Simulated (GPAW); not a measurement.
# How little is enough? Convergence of the optics of BaTiO3

Aim: the local-field cutoff that the static response and the spectrum of BaTiO3 need.

Main program and level: GPAW 26.7.0; DFT, PBE, plane-wave PAW (GPAW data sets), scalar-relativistic, RPA, optical limit.

The database entry behind the starting cell differs from later determinations by our own check (c/a about 0.6 % short), so it need not match the best structure at ambient conditions.

**1. The starting structure**

Symmetry: P4mm, No. 99, tetragonal system. The conventional cell has a = 4.000 Å, b = 4.000 Å, c = 4.018 Å, α = 90.00°, β = 90.00°, γ = 90.00°. Nearest to Ba lie 12 O at 2.79 to 2.88 Å. Ti has 6 O at 1.89 to 2.13 Å nearest. O has 2 Ti at 2.00 Å and 4 Ba at 2.79 to 2.88 Å nearest. O has 2 Ti at 1.89 to 2.13 Å and 4 Ba at 2.83 Å nearest. Farther neighbours and most contacts between anions are not listed.

Coordinates:

```cif
data_structure
_symmetry_space_group_name_H-M 'P 1'
_symmetry_Int_Tables_number 1
_cell_length_a 3.9998
_cell_length_b 3.9998
_cell_length_c 4.0180
_cell_angle_alpha 90.000
_cell_angle_beta 90.000
_cell_angle_gamma 90.000
_cell_volume 64.28
loop_
_atom_site_label
_atom_site_type_symbol
_atom_site_fract_x
_atom_site_fract_y
_atom_site_fract_z
_atom_site_occupancy
Ba1 Ba 0.00000 0.00000 0.00000 1
Ti2 Ti 0.50000 0.50000 0.49000 1
O3 O 0.00000 0.50000 0.51700 1
O4 O 0.50000 0.00000 0.51700 1
O5 O 0.50000 0.50000 0.01900 1
```

**2. Spectrum**

Transitions between filled and empty bands, summed over the zone, give the optical response, so mesh, band count and broadening shape it.

The size of the dielectric matrix is changed.

df.py reads:

```python
from gpaw.response.df import DielectricFunction

df = DielectricFunction('full.gpw', frequencies={'type': 'nonlinear', 'domega0': 0.03, 'omega2': 8},
                        ecut=15,
                        eta=0.12,
                        nbands=56,
                        txt='df.txt')
for direction in ['x']:
    df.get_dielectric_function(xc='RPA', direction=direction, filename=f'df_{direction}.csv')
```

Run with:

```
> OMP_NUM_THREADS=1 python df.py
```

What it wrote:

```text
Using integrator: PointIntegrator
NonLinearFrequencyDescriptor(from 0.000 to 90.926 eV, 532 points)
Nonperiodic BCs:  [False False False]
Using integrator: PointIntegrator
NonLinearFrequencyDescriptor(from 0.000 to 90.926 eV, 532 points)
Nonperiodic BCs:  [False False False]

Calculating chi0 body with:
    Ground state adapter containing:
    Number of spins: 1
    Number of kpoints: 512
    Number of irreducible kpoints: 75
    Number of completely occupied states: 20
    Number of partially occupied states: 20

    Linear response parametrization:
    q_c: [0.0, 0.0, 0.0]
[...]
Calculating chi0 optical extensions with:
    Ground state adapter containing:
    Number of spins: 1
    Number of kpoints: 512
    Number of irreducible kpoints: 75
    Number of completely occupied states: 20
    Number of partially occupied states: 20

    Linear response parametrization:
    Number of frequency points: 532
    Planewave cutoff: 15.0
    Number of bands: 56
    Number of planewaves: 7
    Broadening (eta): 0.12
Integrating chi0 head and wings.

Symmetries of q_c:
    Direct symmetries (Uq -> q): 8
    Indirect symmetries (TUq -> q): 8
In total 16 allowed symmetries.

75 groups of equivalent kpoints. 85.3515625% reduction.

Integral kind: spectral function wings
```

Run time: 31 s. Hardware: 1 thread of Arm Neoverse V2, shared host; peak memory 0.31 GiB.

The Im ε, E ∥ x has structure finer than the step of the table below, so its rows give means over 0.5 eV, whole bins alone (the curve runs from 0 to 14.0 eV). Peaks (eV: height): 4.07: 7.77, 7.21: 4.76, 9.02: 4.87.

Values under the direct gap are tails of Lorentzian lines. Table of Im ε, E ∥ x by photon energy; means over each step:

```
photon energy (eV)  Im ε, E ∥ x
               0.5       0.0278
               1.0       0.0643
               1.5        0.133
               2.0        0.466
               2.5         1.60
               3.0         3.43
               3.5         5.03
               4.0         6.93
               4.5         5.60
               5.0         3.62
               5.5         2.71
               6.0         2.97
               6.5         3.14
               7.0         4.39
               7.5         4.05
               8.0         3.63
               8.5         4.58
               9.0         4.69
               9.5         4.05
              10.0         4.14
              10.5         4.02
              11.0         2.94
              11.5         2.63
              12.0         1.91
              12.5         1.36
              13.0        0.994
              13.5        0.844
```

**3. Local-field cutoff**

This series holds local fields. The dielectric matrix grows with this cutoff, and its cost grows faster.

df.py: that of step 2 with these lines changed.

```diff
@@ -3,3 +3,3 @@
 df = DielectricFunction('full.gpw', frequencies={'type': 'nonlinear', 'domega0': 0.03, 'omega2': 8},
-                        ecut=15,
+                        ecut=25,
                         eta=0.12,
```

The other runs of the series differ from it in this setting alone.

```
local-field cutoff  electronic dielectric constant ε∞ along x  against the last (%)  main peak (eV)  curve against the last (%)  time  memory (GiB)
             15 eV                                      6.184                 +5.97            4.07                         6.2  31 s          0.31
             25 eV                                      6.174                 +5.80            4.08                         6.6  32 s          0.32
             35 eV                                      6.033                 +3.38            4.08                         4.9  32 s          0.32
             90 eV                                      5.924                 +1.51            4.09                         3.0  37 s          0.66
            110 eV                                      5.851                 +0.26            4.09                         0.6  39 s             1
            140 eV                                      5.836                 +0.00            4.09                         0.0  56 s           1.8
```

The curve's departure is the area between Im ε of a run and of the last, over the area under the last, as far as both reach. Times are for 1 thread of Arm Neoverse V2, shared host.

The runs together. Im ε against photon energy; read off at these points:

```
photon energy (eV)   15 eV   90 eV  140 eV
             0.000       0       0       0
             0.250  0.0133  0.0128  0.0126
             0.500  0.0275  0.0263  0.0260
             0.750  0.0436  0.0418  0.0412
             1.000  0.0633  0.0605  0.0597
             1.250  0.0893  0.0852  0.0842
             1.500   0.128   0.122   0.121
             1.750   0.199   0.189   0.187
             2.000   0.421   0.400   0.399
             2.250   0.826   0.780   0.780
             2.500    1.51    1.41    1.41
             2.750    2.56    2.40    2.39
             3.000    3.52    3.29    3.29
             3.250    3.97    3.73    3.73
             3.500    5.59    5.28    5.25
             3.750    5.27    4.98    4.92
             4.000    7.48    7.15    7.04
             4.068    7.77    7.53    7.41
             4.250    7.22    7.18    7.02
             4.500    5.56    5.72    5.56
             4.750    4.00    4.11    3.92
             5.000    3.70    3.76    3.51
             5.250    3.13    3.22    3.00
             5.500    2.64    2.71    2.51
             5.750    2.48    2.52    2.31
             6.000    3.10    3.13    2.84
             6.250    3.10    3.12    2.84
             6.500    2.91    2.90    2.67
             6.750    3.94    3.84    3.42
             7.000    4.24    4.23    3.88
             7.210    4.76    4.79    4.50
             7.250    4.72    4.76    4.56
             7.500    4.00    4.05    4.11
             7.750    3.66    3.62    3.62
             8.000    3.49    3.43    3.44
             8.250    4.08    3.82    3.74
             8.500    4.69    4.43    4.36
             8.750    4.55    4.30    4.23
             9.000    4.84    4.53    4.51
             9.088    4.87    4.54    4.58
             9.250    4.34    4.09    4.21
             9.500    3.98    3.67    3.78
             9.750    4.19    3.73    3.82
            10.000    4.14    3.73    3.80
            10.250    3.94    3.48    3.53
            10.448    4.59    4.12    4.17
            10.500    4.46    4.08    4.15
            10.750    3.18    2.99    3.08
            11.000    2.88    2.62    2.67
            11.250    2.97    2.72    2.76
            11.500    2.52    2.37    2.41
            11.750    2.39    2.29    2.33
            12.000    1.90    1.80    1.83
            12.250    1.55    1.45    1.47
            12.500    1.39    1.30    1.31
            12.750    1.09    1.01    1.02
            13.000   0.964   0.873   0.878
            13.250   0.962   0.849   0.855
            13.500   0.824   0.716   0.718
            13.750   0.816   0.704   0.703
```

From 110 eV on, the result stays within 1 % of the last run, at 69 % of its time. The whole curve is within 5 % from 35 eV on.

**4. Results**

| Property | Result |
| --- | --- |
| local-field cutoff | 110 eV (5.851, 39 s) |

**Reading.** Settings that hold the static response within 1 %: local-field cutoff: 110 eV. The cheapest run is off by 6.0 %. For the whole curve within 5 %: local-field cutoff: 35 eV. The other settings weren't varied here. Convergence concerns the numerics only. Excitons and phonon-assisted transitions are missing; PBE gaps are as a rule too small, which pulls the onset down and ε∞ up. Spin-orbit coupling is left out although heavy atoms are present. The sum runs over mesh points, so small or evenly spaced maxima can still be ripples of the mesh. The local-field cutoff is low, so local fields may not be converged. In this version of GPAW the matrix elements of the optical limit are incomplete, which can lower ε − 1 by up to a tenth where first-row anions or d states rule, and shift it by more in d metals.

[Machine, clock and banner lines and Python warnings are left out of the logs.]

[Logs are printed without paths, hosts, clocks, repeated set-up lines and the standing remarks that a program may print on its own settings, such as how far it seeks lower states.]

[Hosts, paths, dates, database ids (printed as entryN), source tags and the programs' standing remarks are cut or masked in the printed files.]
